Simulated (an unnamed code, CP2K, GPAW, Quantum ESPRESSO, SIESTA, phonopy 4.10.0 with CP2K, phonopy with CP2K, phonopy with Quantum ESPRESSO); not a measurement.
# YB6 (Pm-3m): frozen phonons in the unit cell, part 2 of 2

Is this structure of YB6 (Pm-3m) stable at the zone centre, and do the programs agree?

Quantum ESPRESSO 7.5; DFT LDA, plane waves, GBRV ultrasoft pseudopotentials (first level; the others are named where they enter).

So far. Step 5 (From forces to phonons, Quantum ESPRESSO LDA (own cell)): The lowest optical mode at Γ lies at 111 cm⁻¹. Step 8 (Atoms to rest in the given cell, CP2K LDA …): The free energy falls by 0.0 meV an atom, and the optimiser's largest gradient ends at 4.0e-6 eV/Å.

The database entry behind the starting cell differs from later determinations by our own check (about 0.3 % long, ideal inner coordinate), so it need not match the best structure at ambient conditions.

## 9. Forces on displaced atoms, CP2K LDA DZVP-MOLOPT-SR-GTH

The input, forces.py:

```python
import os
import numpy as np
from ase.io import read, write
from ase.units import Rydberg
from ase.calculators.cp2k import CP2K
from glob import glob

INP = '''&FORCE_EVAL
 &DFT
  &XC
   &XC_FUNCTIONAL PADE
   &END
  &END
  &MGRID
   REL_CUTOFF 60
  &END
  &QS
   EPS_DEFAULT 1E-12
  &END
  &KPOINTS
   SCHEME MONKHORST-PACK 10 10 10
   GAMMA_CENTERED T
  &END
  &SCF
   EPS_SCF 2E-8
   SCF_GUESS ATOMIC
   ADDED_MOS 14
   &DIAGONALIZATION
   &END
   &MIXING
    METHOD BROYDEN_MIXING
    ALPHA 0.2
    NBUFFER 10
   &END
   &SMEAR
    METHOD FERMI_DIRAC
    ELECTRONIC_TEMPERATURE 1160
   &END
  &END
 &END
&END'''

def calculator(label):
    return CP2K(command='mpirun -n 4 cp2k.psmp -s', label=label, xc=None, basis_set='DZVP-MOLOPT-SR-GTH', basis_set_file='BASIS_MOLOPT',
                potential_file='GTH_POTENTIALS', pseudo_potential='GTH-PADE', cutoff=800 * Rydberg, max_scf=200,
                stress_tensor=False, print_level='MEDIUM', inp=INP)

forces = []
for name in sorted(glob('POSCAR-*')):
    atoms = read(name, format='vasp')
    atoms.calc = calculator(name.replace('POSCAR', 'disp'))
    forces.append(atoms.get_forces())
    print(name, 'energy', round(atoms.get_potential_energy(), 6), 'eV  largest force', round(float(abs(forces[-1]).max()), 5), 'eV/A', flush=True)
    atoms.calc.close()
np.save('forces.npy', np.array(forces))
```

The input, POSCAR:

```
Y  B 
 1.0000000000000000
     4.0441768000000007    0.0000000000000000    0.0000000000000000
     0.0000000000000000    4.0441768000000007    0.0000000000000000
     0.0000000000000000    0.0000000000000000    4.0441768000000007
 Y   B  
   1   6
Direct
  0.0000000000000000  0.0000000000000000  0.0000000000000000
  0.1991635000000000  0.5000000000000000  0.5000000000000000
  0.5000000000000000  0.1991635000000000  0.5000000000000000
  0.8008365000000000  0.5000000000000000  0.5000000000000000
  0.5000000000000000  0.8008365000000000  0.5000000000000000
  0.5000000000000000  0.5000000000000000  0.1991635000000000
  0.5000000000000000  0.5000000000000000  0.8008365000000000
```

The input, displace.py:

```python
import phonopy
from phonopy.interface.calculator import read_crystal_structure, write_supercells_with_displacements

cell, info = read_crystal_structure('POSCAR', interface_mode='vasp')
ph = phonopy.Phonopy(cell, supercell_matrix=[1, 1, 1], primitive_matrix='P')
ph.generate_displacements(distance=0.01)
write_supercells_with_displacements('vasp', ph.supercell, ph.supercells_with_displacements)
ph.save('phonopy_disp.yaml')
print(len(ph.supercells_with_displacements), 'displaced supercells of', len(ph.supercell), 'atoms')
```

The run is started by

```console
$ python displace.py
$ python forces.py
```

Numbers from this step:

| Property | Result |
| --- | --- |
| net force left over, by displaced cell | 4.00e-5, 7.00e-5, 3.00e-5 eV/Å |

The largest force components lie between 0.015 and 0.30 eV/Å.

## 10. Force constants by phonopy, CP2K LDA DZVP-MOLOPT-SR-GTH

The input, phonons.py:

```python
import numpy as np
import phonopy

ph = phonopy.load('phonopy_disp.yaml', produce_fc=False, is_nac=False)
f = np.load('forces.npy')
ph.forces = f - f.mean(axis=1, keepdims=True)
ph.produce_force_constants()
ph.symmetrize_force_constants()
ph.run_qpoints([[0, 0, 0]])
print('THz', np.round(ph.qpoints.frequencies[0], 3))
ph.set_irreps([0, 0, 0], degeneracy_tolerance=0.05)
ph.show_irreps()
```

The run is started by

```console
$ python phonons.py
```

Numbers from this step:

```yaml
highest_optical_zone_centre_mode_no_lo_to_term: 1376 cm⁻¹
lowest_optical_zone_centre_mode: 104.8 cm⁻¹
```

No LO-TO term; unit eigenvectors of the mass-weighted matrix. Modes at Γ, with each element's share of the kinetic energy:

```
mode  frequency (cm⁻¹)  symmetry  Y %  B %
   1               0.0       T1u   58   42
   2               0.0       T1u   58   42
   3               0.0       T1u   58   42
   4             104.8       T1u   42   58
   5             104.8       T1u   42   58
   6             104.8       T1u   42   58
   7             524.8       T2u    0  100
   8             524.8       T2u    0  100
   9             524.8       T2u    0  100
  10             557.1       T1g    0  100
  11             557.1       T1g    0  100
  12             557.1       T1g    0  100
  13             731.3       T2g    0  100
  14             731.3       T2g    0  100
  15             731.3       T2g    0  100
  16             889.3       T1u    0  100
  17             889.3       T1u    0  100
  18             889.3       T1u    0  100
  19            1221.8        Eg    0  100
  20            1221.8        Eg    0  100
  21            1376.5       A1g    0  100
```

The highest optical mode goes from 1392 cm⁻¹ in the first level to 1376 cm⁻¹ in the same cell.

## 11. Side by side: Quantum ESPRESSO LDA GBRV ultrasoft 40 (own cell) and CP2K LDA DZVP-MOLOPT-SR-GTH 800

Both runs label their modes, so like is set beside like.

Numbers from this step:

| Item | Value |
| --- | --- |
| root-mean-square difference | 7.48 cm⁻¹ |
| largest difference | 15.05 cm⁻¹ |

The 12 of 18 modes that differ most. Frequencies side by side:

```
q (reciprocal lattice)  mode  Quantum ESPRESSO LDA GBRV ultrasoft 40 (own cell) (cm⁻¹)  CP2K LDA DZVP-MOLOPT-SR-GTH 800 (cm⁻¹)
                 0 0 0     7                                                     531.1                                   524.8
                 0 0 0     8                                                     531.1                                   524.8
                 0 0 0     9                                                     531.1                                   524.8
                 0 0 0    13                                                     737.4                                   731.3
                 0 0 0    14                                                     737.4                                   731.3
                 0 0 0    15                                                     737.4                                   731.3
                 0 0 0    16                                                       898                                   889.3
                 0 0 0    17                                                       898                                   889.3
                 0 0 0    18                                                       898                                   889.3
                 0 0 0    19                                                      1232                                    1222
                 0 0 0    20                                                      1232                                    1222
                 0 0 0    21                                                      1392                                    1376
```

The largest difference on the solved modes is 15.1 cm⁻¹, 1.1 % of the first level's highest frequency, on a mode that goes from 1392 to 1376 cm⁻¹.

## 12. The ladder

Results are set side by side.

Optical modes at the zone centre, no LO-TO term. Levels:

```
                                            level  volume (Å³/atom)  highest (cm⁻¹)  median (cm⁻¹)  lowest optical (cm⁻¹)  imaginary modes
Quantum ESPRESSO LDA GBRV ultrasoft 40 (own cell)             9.449            1392          645.8                  110.6                0
                  CP2K LDA DZVP-MOLOPT-SR-GTH 800             9.449            1376          644.2                  104.8                0
```

The highest mode spans 1376.5 to 1391.5 cm⁻¹ over the rows.

## 13. What came out

| Item | Value |
| --- | --- |
| space group after relaxation | Pm-3m |
| highest and lowest optical mode, Quantum ESPRESSO LDA GBRV ultrasoft 40 (own cell) | 1392 and 111 cm⁻¹ |
| highest and lowest optical mode, CP2K LDA DZVP-MOLOPT-SR-GTH 800 | 1376 and 105 cm⁻¹ |
| highest optical zone-centre mode (no LO-TO term) (first level) | 1392 cm⁻¹ |

**Reading.** With Quantum ESPRESSO LDA the optical modes of YB6 at the zone centre run from 111 to 1392 cm⁻¹, so it is stable at Γ. In the first level's cell, CP2K LDA DZVP-MOLOPT-SR-GTH 800 misses Quantum ESPRESSO LDA GBRV ultrasoft 40 by 0.54 % of its highest frequency (root mean square). No phonons were obtained from SIESTA LDA TZP and GPAW LDA dzp. No row of the table has an imaginary mode at the zone centre; other wavevectors were not solved. These are harmonic frequencies at zero temperature: anharmonic shifts and linewidths and thermal expansion are left out. In a metal the frequencies hang on the k mesh and the smearing, most of all near Kohn anomalies. The runs are without spin polarisation, although the cell has an odd electron count or an open d or f shell, so a magnetic state was not tested. The unnamed code's run uses PAW files made for PBE under another functional. The electrons are smeared by 0.0999611 eV in the forces, which acts like an electron temperature; in a metal or semimetal, modes can move by several per cent with it and with the k mesh.

[Host names and launcher messages were left out of these logs when they were recorded.]

[Logs are printed without paths, hosts, clocks, repeated set-up lines and the standing remarks that a program may print on its own settings, such as how far it seeks lower states.]

[Hosts, paths, dates, database ids (printed as entryN), source tags and the programs' standing remarks are cut or masked in the printed files.]
